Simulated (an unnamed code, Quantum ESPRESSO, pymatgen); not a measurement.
## Which functional reproduces the cell of K2CaC2O6 (Butschliite)?

A determination of K2CaC2O6 (Butschliite) (doi:10.1107/S0108270184007721, 1984; from the Crystallography Open Database) has the symmetry R-3m by its coordinates and, in the standard setting, a = 5.3822 Å, c = 18.1560 Å; the temperature isn't stated. Of 2 other database entries left by a screen for date, conditions and known doubts (one for each paper, copies merged, outliers from papers on other subjects dropped), 2 agree within 0.3 % on the edges; their volumes differ by -0.3 to +0.2 %. The calculations give a static lattice, without the thermal and zero-point expansion that the measured cell holds, so a cell somewhat smaller than measured can be the better one. How near does each level of theory come, and at what cost?

Calculated with the unnamed code; plane-wave DFT, scalar-relativistic, without spin-orbit coupling; levels PBEsol, LDA and PBEsol-D3(BJ), program as each step says.

### Step 1. Starting point

It takes space group R-3m (No. 166, trigonal). The conventional cell has a = 5.382 Å, b = 5.382 Å, c = 18.156 Å, α = 90.00°, β = 90.00°, γ = 120.00°. Nearest to K lie 9 O at 2.82 to 2.98 Å. Nearest to Ca lie 6 O at 2.32 Å. Nearest to C lie 3 O at 1.28 Å. Nearest to O lie 1 C at 1.28 Å and 1 Ca at 2.32 Å and 3 K at 2.82 to 2.98 Å. Farther neighbours and most contacts between anions are not listed.

### Step 2. PBEsol, the base run

PBEsol is the base level; it sets the cell against which the other runs are read. The cutoff is 420 eV.

Input file input.yaml:

```yaml
crystal:
  lattice:
    - [2.6911, 1.5537073094, 6.052]
    - [-2.6911, 1.5537073094, 6.052]
    - [0.0, -3.1074146188, 6.052]
  atoms:
    - { symbol: K, position: [0.20927, 0.20927, 0.20927] }
    - { symbol: K, position: [0.79073, 0.79073, 0.79073] }
    - { symbol: Ca, position: [0.0, 0.0, 0.0] }
    - { symbol: C, position: [0.58831, 0.58831, 0.58831] }
    - { symbol: C, position: [0.41169, 0.41169, 0.41169] }
    - { symbol: O, position: [0.72528, 0.312, 0.72528] }
    - { symbol: O, position: [0.72528, 0.72528, 0.312] }
    - { symbol: O, position: [0.312, 0.72528, 0.72528] }
    - { symbol: O, position: [0.27472, 0.688, 0.27472] }
    - { symbol: O, position: [0.688, 0.27472, 0.27472] }
    - { symbol: O, position: [0.27472, 0.27472, 0.688] }
kpoints:
  mp_grid: { grid: [6, 6, 6] }
scf:
  occupations: { method: fermi_dirac, width: 0.05 }
hamiltonian:
  xc: pbesol
  pseudopotentials: { kind: paw, paw: { folder: soft_1 }, xc_functional: pbe }
relax:
  f_tol: 0.01
  max_steps: 60
  cell: { stress_tol: 0.02 }
output:
  forces: true
  stress: true
```

Launch:

```bash
$ dft run input.yaml --threads 4 --pin off --max-ram 8192MiB --backend cpu --events-out ev --progress --plain --runs-dir out
```

Numbers of over 12 decimals in the logs are rounded to 6 here.

What it wrote:

```text
Engine: dft, aarch64-unknown-linux-gnu
Pseudopotentials: kind: paw
Pseudopotential: K, paw, valence charge 9, recommended cutoff 420 eV (normal), soft_1/K.paw
Pseudopotential: Ca, paw, valence charge 10, recommended cutoff 420 eV (normal), soft_1/Ca.paw
Pseudopotential: C, paw, valence charge 4, recommended cutoff 420 eV (normal), soft_1/C.paw
Pseudopotential: O, paw, valence charge 6, recommended cutoff 420 eV (normal), soft_1/O.paw
Functional definition: PBEsol
  exchange = pbesol_x
  correlation = pbesol_c
Crystal: 11 atoms, lattice volume = 151.827 Å³
Basis set: ecut = 420 eV, 2979 PW (Γ), exchange–correlation on 96×96×96 points (8 copies of the dense FFT grid, shifted against one another)
Bands: 47, of which v1, the nominal top of the filled ones, is band 36 counted from 1 (35 counted from 0)
Symmetry: 12 space group operations
Space group: R-3m (ITA 166), of the structure as read, at distance tolerance 5.3e-5 Å
k-points: 32 of 216
Non-local potential: K, projectors of the file, l = 0: 3, l = 1: 2, l = 2: 2
Non-local potential: Ca, projectors of the file, l = 0: 3, l = 1: 2, l = 2: 2
Non-local potential: C, projectors of the file, l = 0: 2, l = 1: 2, l = 2: 1
Non-local potential: O, projectors of the file, l = 0: 2, l = 1: 2, l = 2: 1
PAW form: soft (Blöchl's): semilocal exchange-correlation on the pseudo side does not see the compensation charge
PAW frozen core: K, regenerated for the run's functional, and the local potential with it (the file was generated under x = pbe(κ = 0.804, μ = 0.219515), c = pbe(β = 0.066725))
PAW frozen core: Ca, regenerated for the run's functional, and the local potential with it (the file was generated under x = pbe(κ = 0.804, μ = 0.219515), c = pbe(β = 0.066725))
PAW frozen core: C, regenerated for the run's functional, and the local potential with it (the file was generated under x = pbe(κ = 0.804, μ = 0.219515), c = pbe(β = 0.066725))
PAW frozen core: O, regenerated for the run's functional, and the local potential with it (the file was generated under x = pbe(κ = 0.804, μ = 0.219515), c = pbe(β = 0.066725))
PAW one-centre angular grid: K, 110 points (default); XC on 64 Gauss nodes
PAW one-centre angular grid: Ca, 110 points (default); XC on 64 Gauss nodes
PAW one-centre angular grid: C, 110 points (default); XC on 64 Gauss nodes
PAW one-centre angular grid: O, 110 points (default); XC on 64 Gauss nodes
Initial density: superposition of atomic densities (chi_scale 0.1, normalization cell, long waves kept (reshape's long-wave potential 0.05 eV rms))
Initial wavefunctions: pseudopotential atomic-orbital guess
Functional: x = pbesol(κ = 0.804, μ = 0.123457), c = pbesol(β = 0.046)
SCF iter   1: F=—  HF=-8697.794928 eV  |F-HF|=—  |Δ(HF+E_count)|=         —  Δρ=8.05e-2  dr2=1.82e1  ethr=3.10e-3  ⟨swp⟩=11.7  Hψ=8417  notcnv=0  defer=3
preconditioner: auto → Resta (q_TF=auto, 2.409 Å⁻¹)  ε∞=3.5  [insulator: Δε(μ)=2.722 eV  Ē_g=15.425 eV  σ=0.050 eV  W_gap=1.00  n_scr=34 (ndim 8)  ℏωp=24.5 eV  f_vac=0.000  D(μ)=0.00/eV (n_scr^D=0)  ε∞_Penn≈3.5]
SCF iter   2: F=—  HF=-8692.694029 eV  |F-HF|=—  |Δ(HF+E_count)|=    5.10e0  Δρ=3.53e-2  dr2=2.73e0  ethr=3.10e-3  ⟨swp⟩=4.0  Hψ=3427  notcnv=0  defer=173
SCF iter   3: F=—  HF=-8691.913982 eV  |F-HF|=—  |Δ(HF+E_count)|=   7.80e-1  Δρ=1.27e-2  dr2=3.02e-1  ethr=3.10e-3  ⟨swp⟩=3.8  Hψ=2973  notcnv=0  defer=160
SCF iter   4: F=—  HF=-8691.874307 eV  |F-HF|=—  |Δ(HF+E_count)|=   3.97e-2  Δρ=8.67e-3  dr2=9.17e-2  ethr=4.20e-4  ⟨swp⟩=4.0  Hψ=2862  notcnv=0  defer=160
SCF iter   5: F=—  HF=-8691.857039 eV  |F-HF|=—  |Δ(HF+E_count)|=   1.73e-2  Δρ=1.98e-3  dr2=4.71e-3  ethr=1.27e-4  ⟨swp⟩=2.2  Hψ=2612  notcnv=0  defer=160
SCF iter   6: F=—  HF=-8691.861464 eV  |F-HF|=—  |Δ(HF+E_count)|=   4.43e-3  Δρ=4.57e-4  dr2=3.68e-4  ethr=6.54e-6  ⟨swp⟩=2.6  Hψ=2724  notcnv=0  defer=158
SCF iter   7: F=—  HF=-8691.862051 eV  |F-HF|=—  |Δ(HF+E_count)|=   5.87e-4  Δρ=9.87e-5  dr2=1.69e-5  ethr=5.11e-7  ⟨swp⟩=2.0  Hψ=2285  notcnv=0  defer=158
SCF iter   8: F=—  HF=-8691.862207 eV  |F-HF|=—  |Δ(HF+E_count)|=   1.56e-4  Δρ=2.35e-5  dr2=1.04e-6  ethr=2.35e-8  ⟨swp⟩=2.0  Hψ=2253  notcnv=0  defer=158
SCF iter   9: F=-8691.862208 eV  HF=-8691.862208 eV  |F-HF|=1.93e-8  |Δ(HF+E_count)|=   1.82e-6  Δρ=4.21e-6  dr2=3.74e-8  ethr=1.39e-10  ⟨swp⟩=5.0  Hψ=5754  notcnv=0
SCF 1 converged in 9 iterations: F = -8691.862208 eV  dr2 = 3.74e-8
  greatest PAW one-centre occupation: 0.995 electrons in one spin orbital (limit 2), on the Ca atom at site 2 (counted from 0), in its partial waves of l = 0
relax step   1: F+E_penalty+E_count = -8691.86220850 eV  Δ(F+E_penalty+E_count) = +0.000e0 eV  max|allowed force component| = 6.214e-1 eV/Å  Δτ_max = 0.0000 Å  P = +0.628 GPa  Ω = 151.827 Å³  (9 SCF iters, dr2 threshold 1.00e-7 eV, accepted)
[... from here on, the SCF cycles and remarks between the steps are left out ...]
relax step   2: F+E_penalty+E_count = -8691.85208092 eV  Δ(F+E_penalty+E_count) = +1.013e-2 eV  max|allowed force component| = 9.115e-1 eV/Å  Δτ_max = 0.0628 Å  P = +0.655 GPa  Ω = 148.426 Å³  energy of the carried Pulay correction = +7.282e-3 eV  (6 SCF iters, dr2 threshold 1.10e-6 eV, rejected (line search))
relax step   3: F+E_penalty+E_count = -8691.88541194 eV  Δ(F+E_penalty+E_count) = -2.320e-2 eV  max|allowed force component| = 2.184e-1 eV/Å  Δτ_max = 0.0150 Å  P = +0.591 GPa  Ω = 149.679 Å³  energy of the carried Pulay correction = +4.581e-3 eV  (9 SCF iters, accepted)
relax step   4: F+E_penalty+E_count = -8691.88776275 eV  Δ(F+E_penalty+E_count) = -2.351e-3 eV  max|allowed force component| = 7.734e-2 eV/Å  Δτ_max = 0.0031 Å  P = +0.358 GPa  Ω = 149.488 Å³  energy of the carried Pulay correction = +4.991e-3 eV  (5 SCF iters, dr2 threshold 1.10e-6 eV, accepted)
relax step   5: F+E_penalty+E_count = -8691.88774199 eV  Δ(F+E_penalty+E_count) = +2.076e-5 eV  max|allowed force component| = 7.194e-3 eV/Å  Δτ_max = 0.0016 Å  P = +0.091 GPa  Ω = 149.740 Å³  energy of the carried Pulay correction = +4.449e-3 eV  (4 SCF iters, dr2 threshold 6.57e-7 eV, accepted)
relax step   6: F+E_penalty+E_count = -8691.88747226 eV  Δ(F+E_penalty+E_count) = +2.697e-4 eV  max|allowed force component| = 2.418e-3 eV/Å  Δτ_max = 0.0006 Å  P = -0.001 GPa  Ω = 149.890 Å³  energy of the carried Pulay correction = +4.127e-3 eV  (5 SCF iters, dr2 threshold 3.73e-8 eV, accepted)
relax step   7: F+E_penalty+E_count = -8691.88348895 eV  Δ(F+E_penalty+E_count) = +3.983e-3 eV  max|allowed force component| = 2.133e-3 eV/Å  Δτ_max = 0.0000 Å  P = -0.050 GPa  Ω = 149.890 Å³  stress off target by 5.48e-2 GPa  SCF on the basis re-selected at this cell (its energy is not comparable with the rows above)  (6 SCF iters)
relax step   8: F+E_penalty+E_count = -8691.88375089 eV  Δ(F+E_penalty+E_count) = -2.619e-4 eV  max|allowed force component| = 9.228e-4 eV/Å  Δτ_max = 0.0005 Å  P = -0.006 GPa  Ω = 149.777 Å³  energy of the carried Pulay correction = +2.455e-4 eV  (5 SCF iters, dr2 threshold 7.51e-9 eV, accepted)
relax step   9: F+E_penalty+E_count = -8691.88353543 eV  Δ(F+E_penalty+E_count) = +2.155e-4 eV  max|allowed force component| = 8.968e-4 eV/Å  Δτ_max = 0.0000 Å  P = -0.008 GPa  Ω = 149.777 Å³  stress off target by 1.27e-2 GPa  SCF on the basis re-selected at this cell (its energy is not comparable with the rows above)  (6 SCF iters)
basis re-selected at this cell: Δ(F+E_penalty+E_count) = +2.155e-4 eV, ΔP = -0.001 GPa vs the last step (what re-selecting the basis moved, of the pressure what is left beyond the Pulay correction that the steps carried, after the strain that the cell walked since its last selection, with what the two solves' SCF thresholds leave and, on support functions, any second-order correction that the steps lacked; it is no m [...]
SCF converged after 6 iterations
Free energy (F): -8691.883535 eV
Harris-Foulkes:  -8691.883535 eV  (|F-HF|=3.64e-12)
Internal energy: -8691.883535 eV  (E = F + TS)
E sigma→0 (E₀):  -8691.883535 eV
Fermi energy:    6.967943 eV
--- Per-component energies (eV) ---
  E_band       = -476.714116
  E_kinetic    = 1955.013797
  E_local      = -4471.365562  (includes V_loc(G=0)·N_el)
  E_nonlocal   = 482.926302
  E_hartree    = 1556.058311
  E_xc         = -911.116386
  E_vxc        = -1145.266475  (∫ρ·V_xc dr)
  E_paw        = -3503.693938  (= ΣΔE_a)
  E_vpaw       = -410.143471  (= ΣTr[D̂ρ^β])
  E_aug_tail   = 0.004675  (compensation charges beyond the density's cutoff)
  E_ewald      = -3800.299228
  E_core_change = 0.588494  (= ΣΔE_core)
  E_smearing   = -0.000000  (= −TS)
  E_closure    = 0.000000  (closes the sum)
  Σ components = -8691.883535   (vs F -8691.883535, Δ=0.00e0)
--- Forces (eV/Å), atoms counted from 1 ---
  atom   1  K     -0.00000000    -0.00000000    -0.00020465
  atom   2  K      0.00000000     0.00000000     0.00020465
  atom   3  Ca     0.00000000     0.00000000     0.00000000
  atom   4  C     -0.00000000    -0.00000000    -0.00003860
  atom   5  C      0.00000000     0.00000000     0.00003860
  atom   6  O     -0.00077665     0.00044840     0.00065048
  atom   7  O     -0.00000000    -0.00089679     0.00065048
  atom   8  O      0.00077665     0.00044840     0.00065048
  atom   9  O      0.00077665    -0.00044840    -0.00065048
  atom  10  O     -0.00077665    -0.00044840    -0.00065048
  atom  11  O      0.00000000     0.00089679    -0.00065048
  max |Σ_I F_I| component: 1.84e-18 eV/Å
--- Stress (GPa, compression-positive) ---
       -0.005423       0.000000       0.000000
        0.000000      -0.005423      -0.000000
        0.000000      -0.000000      -0.012744
  P = ⅓ Tr σ = -0.0079 GPa (-0.079 kbar)
--- Relaxed structure (7 steps of the walk, 6 accepted, 2 SCFs on fresh bases) ---
  F+E_penalty+E_count = -8691.88353543 eV   max|allowed force component| = 8.968e-4 eV/Å   (the final SCF, on the basis selected at the relaxed cell)
  cell:  # Å, volume = 149.7767 Å³
    - [2.681728, 1.548296, 6.012073]
    - [-2.681728, 1.548296, 6.012073]
    - [0, -3.096593, 6.012073]
  atoms:
    - { symbol: K, position: [0.209340, 0.209340, 0.209340] }
    - { symbol: K, position: [0.790660, 0.790660, 0.790660] }
    - { symbol: Ca, position: [0, 0, -1.1857256237083195e-19] }
    - { symbol: C, position: [0.587729, 0.587729, 0.587729] }
    - { symbol: C, position: [0.412271, 0.412271, 0.412271] }
    - { symbol: O, position: [0.726348, 0.309079, 0.726348] }
    - { symbol: O, position: [0.726348, 0.726348, 0.309079] }
    - { symbol: O, position: [0.309079, 0.726348, 0.726348] }
    - { symbol: O, position: [0.273652, 0.690921, 0.273652] }
    - { symbol: O, position: [0.690921, 0.273652, 0.273652] }
    - { symbol: O, position: [0.273652, 0.273652, 0.690921] }
```

The job ended after 29 s (4 threads of Arm Neoverse V1, shared host; peak memory 0.63 GiB; 1.8 min of CPU time).

The PAW files were generated with PBE; the program regenerates their frozen core and local potential for this functional.

The steps of the relaxation:

```tsv
step	energy less that of the first step (eV)	largest force component (eV/Å)	pressure (GPa)	volume (Å³)
1	0.0000	0.6214	0.63	151.83
2	0.0101	0.9115	0.65	148.43
3	-0.0232	0.2184	0.59	149.68
4	-0.0256	0.0773	0.36	149.49
5	-0.0255	0.0072	0.09	149.74
6	-0.0253	0.0024	0.00	149.89
7*	-0.0213	0.0021	-0.05	149.89
8	-0.0215	0.0009	-0.01	149.78
9*	-0.0213	0.0009	-0.01	149.78
```

Relaxation steps marked * repeat the geometry before them on a plane-wave basis chosen anew for their cell, so energy and pressure can jump there. Relaxation step 2 was tried and not accepted.

The run keeps the 12 symmetry operations that it works with, so distortions that break them were not tested.

```tsv
conventional cell, symmetrised	before	after	change
a (Å)	5.382	5.363	-0.3 %
b (Å)	5.382	5.363	-0.3 %
c (Å)	18.156	18.036	-0.7 %
volume (Å³/atom)	13.80	13.62	-1.4 %
```

The atoms that moved most (Å, as changes of fractional coordinates times the final cell):

```tsv
atom	dx	dy	dz	length
O11	0.000	-0.012	0.005	0.013
O9	-0.011	0.006	0.005	0.013
O10	0.011	0.006	0.005	0.013
O7	0.000	0.012	-0.005	0.013
O8	-0.011	-0.006	-0.005	0.013
O6	0.011	-0.006	-0.005	0.013
C5	0.000	0.000	0.010	0.010
C4	0.000	0.000	-0.010	0.010
```

Final coordinates:

```xyz
11
Lattice="2.6817 1.5483 6.0121 -2.6817 1.5483 6.0121 0.0000 -3.0966 6.0121" Properties=species:S:1:pos:R:3 pbc="T T T"
K     0.0000    0.0000    3.7757
K     0.0000    0.0000   14.2605
Ca    0.0000    0.0000    0.0000
C     0.0000    0.0000   10.6004
C     0.0000    0.0000    7.4358
O     1.1190   -0.6461   10.5919
O     0.0000    1.2921   10.5919
O    -1.1190   -0.6461   10.5919
O    -1.1190    0.6461    7.4443
O     1.1190    0.6461    7.4443
O     0.0000   -1.2921    7.4443
```

Conventional cell: a = 5.3635 Å (-0.35 %), c = 18.0362 Å (-0.66 %); volume 13.616 Å³ an atom.

PBEsol: volume error -1.4 %.

### Step 3. LDA

LDA binds too strongly as a rule, so it should give a small cell.

Changes to input.yaml since step 2:

```diff
@@ -22,3 +22,3 @@
 hamiltonian:
-  xc: pbesol
+  xc: lda
   pseudopotentials: { kind: paw, paw: { folder: soft_1 }, xc_functional: pbe }
```

What it wrote:

```text
[...]
Crystal: 11 atoms, lattice volume = 151.827 Å³
Basis set: ecut = 420 eV, 2979 PW (Γ)
Bands: 47, of which v1, the nominal top of the filled ones, is band 36 counted from 1 (35 counted from 0)
Symmetry: 12 space group operations
[...]
k-points: 32 of 216
[...]
- { symbol: C, position: [0.586007, 0.586007, 0.586007] }
    - { symbol: C, position: [0.413993, 0.413993, 0.413993] }
    - { symbol: O, position: [0.725670, 0.305388, 0.725670] }
    - { symbol: O, position: [0.725670, 0.725670, 0.305388] }
    - { symbol: O, position: [0.305388, 0.725670, 0.725670] }
    - { symbol: O, position: [0.274330, 0.694612, 0.274330] }
    - { symbol: O, position: [0.694612, 0.274330, 0.274330] }
    - { symbol: O, position: [0.274330, 0.274330, 0.694612] }
[key lines of the parts left out:]
SCF converged after 5 iterations
Free energy (F): -8590.671170 eV
Fermi energy:    7.267791 eV
P = ⅓ Tr σ = 0.0000 GPa (0.000 kbar)
```

Wall time 38 s (4 threads); peak memory 0.59 GiB.

Conventional cell: a = 5.2863 Å (-1.78 %), c = 17.4047 Å (-4.14 %); volume 12.764 Å³ an atom.

LDA: volume error -7.5 %, against -1.4 % for PBEsol; the edges move by 3.50 % at most.

(Part 1 of 2 ends here.)

[Logs are printed without paths, hosts, clocks, repeated set-up lines and the standing remarks that a program may print on its own settings, such as how far it seeks lower states.]

[Hosts, paths, dates, database ids (printed as entryN), source tags and the programs' standing remarks are cut or masked in the printed files.]

[Quantum ESPRESSO's closing line is left out.]

[This study's Quantum ESPRESSO runs used version 7.5.]
